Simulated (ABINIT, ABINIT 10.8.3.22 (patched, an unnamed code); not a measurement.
# TlBr (Pm-3m): G0W0 with ABINIT, start to end

Wanted: ground state, empty states, screening and self-energy for TlBr (Pm-3m).

Calculated with ABINIT 10.8.3.22 (patched build); PBE and many-body steps on it, plane waves.

### 1. Starting point

The structure is cubic, space group Pm-3m (No. 221). The conventional cell has a = 3.980 Å, b = 3.980 Å, c = 3.980 Å, α = 90.00°, β = 90.00°, γ = 90.00°. Nearest to Tl lie 8 Br at 3.45 Å. Br has 8 Tl at 3.45 Å nearest. Farther neighbours and most contacts between anions are not listed.

The cell and positions come from the Crystallography Open Database and are kept as given unless a step says otherwise. Spin-orbit coupling is left out unless a step names it.

### 2. Ground state

This step: ABINIT 10.8.3.22 (patched build); DFT, PBE, plane waves, norm-conserving pseudopotentials.

The ground-state density comes first.

Contents of run.abi:

```
acell 3*1.0 Angstrom
rprim 
  3.980000000000 0.000000000000 0.000000000000
  0.000000000000 3.980000000000 0.000000000000
  0.000000000000 0.000000000000 3.980000000000
ntypat 2
znucl 81 35
natom 2
typat 1 2
xred 
  0.000000000000 0.000000000000 0.000000000000
  0.500000000000 0.500000000000 0.500000000000
pp_dirpath "pseudos"
pseudos "Tl.upf, Br.upf"
ecut 27
ngkpt 6 6 6
nshiftk 1
shiftk 0 0 0
kptopt 1
chksymbreak 0
nband 15
occopt 1
tolvrs 1e-10
nstep 60
prtwf 0
optforces 0
optstress 0
indata_prefix "in"
outdata_prefix "out"
tmpdata_prefix "tmp"
```

On the command line:

```sh
$ abinit run.abi > log
```

Numbers of over 12 decimals in the logs are rounded to 6 here.

Output:

```text
.Version 10.8.3.22 of ABINIT. v10.8.2 released Aug 2026.

 Symmetries : space group Pm -3 m (#221); Bravais cP (primitive cubic)
================================================================================
 Values of the parameters that define the memory need of the present run
     intxc =       0    ionmov =       0      iscf =       7    lmnmax =       6
     lnmax =       6     mgfft =      36  mpssoang =       3    mqgrid =    3001
     natom =       2  nloc_mem =       1    nspden =       1   nspinor =       1
    nsppol =       1      nsym =      48    n1xccc =    2501    ntypat =       2
    occopt =       1   xclevel =       2
-    mband =          15        mffmem =           1         mkmem =          20
       mpw =        2884          nfft =       46656          nkpt =          20
================================================================================
  Rough estimation (10% accuracy) of disk space for files :
================================================================================

--------------------------------------------------------------------------------
------------- Echo of variables that govern the present computation ------------
--------------------------------------------------------------------------------
 -outvars: echo values of preprocessed input variables --------
            acell      1.8897261259E+00  1.8897261259E+00  1.8897261259E+00 Bohr

      chksymbreak           0
             ecut      2.70000000E+01 Hartree
-          fftalg         112

              ixc     -101130
              kpt      0.00000000E+00  0.00000000E+00  0.00000000E+00
                       1.66666667E-01  0.00000000E+00  0.00000000E+00
                       3.33333333E-01  0.00000000E+00  0.00000000E+00
                       5.00000000E-01  0.00000000E+00  0.00000000E+00
                       1.66666667E-01  1.66666667E-01  0.00000000E+00
                       3.33333333E-01  1.66666667E-01  0.00000000E+00
                       5.00000000E-01  1.66666667E-01  0.00000000E+00
                       3.33333333E-01  3.33333333E-01  0.00000000E+00
                       5.00000000E-01  3.33333333E-01  0.00000000E+00
   [... 9 further rows ...]
                       5.00000000E-01  5.00000000E-01  3.33333333E-01
                       5.00000000E-01  5.00000000E-01  5.00000000E-01
         kptrlatt        6    0    0      0    6    0      0    0    6
          kptrlen      4.51266599E+01
P           mkmem          20
            natom           2
            nband          15
            ngfft          36      36      36
             nkpt          20
            nstep          60
             nsym          48
           ntypat           2
              occ      2.000000  2.000000  2.000000  2.000000  2.000000  2.000000
                       2.000000  2.000000  2.000000  2.000000  0.000000  0.000000
[...]
optforces           0
        optstress           0
            prtwf           0
            rprim      3.9800000000E+00  0.0000000000E+00  0.0000000000E+00
[...]
spgroup         221

           tolvrs      1.00000000E-10

             xred      0.0000000000E+00  0.0000000000E+00  0.0000000000E+00
[...]
znucl       81.00000   35.00000

================================================================================

 chkinp: Checking input parameters for consistency.

================================================================================
== DATASET  1 ==================================================================
-   mpi_nproc: 1, omp_nthreads: -1 (-1 if OMP is not activated)

--- !DatasetInfo
iteration_state: {dtset: 1, }
dimensions: {natom: 2, nkpt: 20, mband: 15, nsppol: 1, nspinor: 1, nspden: 1, mpw: 2884, }
cutoff_energies: {ecut:  27.0, pawecutdg:  -1.0, }
electrons: {nelect:   2.00000000E+01, charge:   0.00000000E+00, occopt:   1.00000000E+00, tsmear:   1.00000000E-02, }

 Real(R)+Recip(G) space primitive vectors, cartesian coordinates (Bohr,Bohr^-1):
 R(1)=  7.5211100  0.0000000  0.0000000  G(1)=  0.1329591  0.0000000  0.0000000
 R(2)=  0.0000000  7.5211100  0.0000000  G(2)=  0.0000000  0.1329591  0.0000000
 R(3)=  0.0000000  0.0000000  7.5211100  G(3)=  0.0000000  0.0000000  0.1329591
 Unit cell volume ucvol=  4.2544735E+02 bohr^3
 Angles (23,13,12)=  9.00000000E+01  9.00000000E+01  9.00000000E+01 degrees

 getcut: wavevector=  0.0000  0.0000  0.0000  ngfft=  36  36  36
         ecut(hartree)=     27.000   => boxcut(ratio)=   2.04632

--- Pseudopotential description ------------------------------------------------
- Tl Generated using ONCVPSP code by D. R. Hamann
- 81.00000  13.00000  171031                  znucl, zion, pspdat
12 -101130 2 -1 2032                          pspcod,pspxc,lmax,lloc,mmax
     nproj     2     2     2
  pspatm : epsatm=   37.39256818
         --- l  ekb(1:nproj) -->
[...]
pspatm: atomic psp has been read  and splines computed

- Br Generated using ONCVPSP code by D. R. Hamann
- 35.00000   7.00000  171031                  znucl, zion, pspdat
12 -101130 2 -1 1098                          pspcod,pspxc,lmax,lloc,mmax
     nproj     2     2     2
  pspatm : epsatm=   11.64859065
         --- l  ekb(1:nproj) -->
[...]
2    2.589748    0.385882
 pspatm: atomic psp has been read  and splines computed

   9.80823177E+02                                ecore*ucvol(ha*bohr**3)
--------------------------------------------------------------------------------

_setup2: Arith. and geom. avg. npw (full set) are    2849.171    2849.147

================================================================================

--- !BeginCycle
iteration_state: {dtset: 1, }
solver: {iscf: 7, nstep: 60, nline: 4, wfoptalg: 0, }
tolerances: {tolvrs: 1.00E-10, }

     iter   Etot(hartree)      deltaE(h)  residm     vres2
 ETOT  1  -76.456640798000    -7.646E+01 2.805E-01 7.378E+01
 ETOT  2  -76.598366884631    -1.417E-01 1.146E-02 8.675E+00
 ETOT  3  -76.601311766429    -2.945E-03 2.640E-03 2.864E-01
 ETOT  4  -76.601339898130    -2.813E-05 2.942E-03 2.818E-02
 ETOT  5  -76.601342932214    -3.034E-06 1.358E-03 1.153E-03
 ETOT  6  -76.601343338626    -4.064E-07 9.172E-04 7.535E-05
 ETOT  7  -76.601343353383    -1.476E-08 3.044E-04 6.304E-07
 ETOT  8  -76.601343353504    -1.209E-10 1.802E-04 2.865E-08
 ETOT  9  -76.601343353511    -7.134E-12 9.816E-05 3.040E-10
 ETOT 10  -76.601343353511     2.558E-13 7.309E-05 1.803E-12

 At SCF step   10       vres2   =  1.80E-12 < tolvrs=  1.00E-10 =>converged.

--- !ResultsGS
iteration_state: {dtset: 1, }
comment   : Summary of ground state results
lattice_vectors:
- [  7.5211100,   0.0000000,   0.0000000, ]
- [  0.0000000,   7.5211100,   0.0000000, ]
- [  0.0000000,   0.0000000,   7.5211100, ]
lattice_lengths: [   7.52111,    7.52111,    7.52111, ]
lattice_angles: [ 90.000,  90.000,  90.000, ] # degrees, (23, 13, 12)
lattice_volume:   4.2544735E+02
convergence: {deltae:  2.558E-13, res2:  1.803E-12, residm:  7.309E-05, diffor:  0.000E+00, }
etotal    :  -7.66013434E+01
entropy   :   0.00000000E+00
fermie    :   8.04876558E-02
cartesian_stress_tensor: null
pressure_GPa: null
xred      :
- [  0.0000E+00,   0.0000E+00,   0.0000E+00, Tl]
- [  5.0000E-01,   5.0000E-01,   5.0000E-01, Br]
cartesian_forces: null
force_length_stats: {min: null, max: null, mean: null, }

 Integrated electronic density in atomic spheres:
 ------------------------------------------------
 Atom  Sphere_radius  Integrated_density
    1        2.00000          9.44860203
    2        2.00000          4.24963989
================================================================================

 ----iterations are completed or convergence reached----

 Mean square residual over all n,k,spin=   45.575E-08; max=  73.094E-06
 reduced coordinates (array xred) for    2 atoms
       0.000000000000      0.000000000000      0.000000000000
       0.500000000000      0.500000000000      0.500000000000
 rms dE/dt=  0.0000E+00; max dE/dt=  0.0000E+00; dE/dt below (all hartree)
    1       0.000000000000      0.000000000000      0.000000000000
    2       0.000000000000      0.000000000000      0.000000000000

 cartesian coordinates (angstrom) at end:
    1      0.000000     0.000000     0.000000
    2      1.990000     1.990000     1.990000
 length scales=  1.889726125908  1.889726125908  1.889726125908 bohr
              =  1.000000000000  1.000000000000  1.000000000000 angstroms
 prteigrs : about to open file out_EIG
 Fermi (or HOMO) energy (hartree) =   0.08049   Average Vxc (hartree)=  -0.33853
 Eigenvalues (hartree) for nkpt=  20  k points:
 kpt#   1, nband= 15, wtk=  0.00463, kpt=  0.0000  0.0000  0.0000 (reduced coord)
  -0.42420   -0.29061   -0.29061   -0.28411   -0.28411   -0.28411   -0.09038    0.03280
   0.03280    0.03280    0.33848    0.33848    0.34607    0.34607    0.34607
 prteigrs : prtvol=0 or 1, do not print more k-points.

--- !EnergyTerms
iteration_state     : {dtset: 1, }
comment             : Components of total free energy in Hartree
kinetic             :  3.58163120557547E+01
hartree             :  1.40299657605994E+01
xc                  : -2.43624494170998E+01
Ewald energy        : -5.08224982078209E+01
psp_core            :  2.30539263464795E+00
local_psp           : -4.51301396610093E+01
non_local_psp       : -8.43792651858310E+00
total_energy        : -7.66013433535110E+01
total_energy_eV     : -2.08442874095340E+03
band_energy         : -3.69832734949613E+00

== END DATASET(S) ==============================================================
================================================================================

 -outvars: echo values of variables after computation  --------
           etotal     -7.6601343354E+01
            nband          15
             nkpt          20
          spgroup         221
 [... the other variables as echoed above ...]

 Calculation completed.
```

The job ended after 19 s (1 MPI rank of Arm Neoverse V2, shared host; peak memory 0.08 GiB).

Numbers from this step:

* total energy: -2084.4287 eV
* gap: 1.863 eV
* k of the valence top: 0.5, 0, 0
* k of the conduction bottom: 0.5, 0, 0
* least direct gap: 1.863 eV

The gap is direct, at (0.500, 0.000, 0.000).

(Continued in part 2 of 3.)

[Paths, hosts, dates, memory and timing lines, banners, echoed tables and standing remarks are left out of the program output.]

[Logs are printed without paths, hosts, clocks, repeated set-up lines and the standing remarks that a program may print on its own settings, such as how far it seeks lower states.]

[Runs of the session that timed out or met a known fault of the program may be left out.]

[Hosts, paths, dates, database ids (printed as entryN), source tags and the programs' standing remarks are cut or masked in the printed files.]

[G0W0 gaps are taken among the corrected bands and points alone; a level outside them can change the order at an edge.]

[Where the unnamed code stands beside ABINIT at settings called matched, ABINIT's density can come from a denser mesh and the files from another edition; pairs whose starting gaps differed by over 0.03 eV were left out, so agreement reads better than it is.]
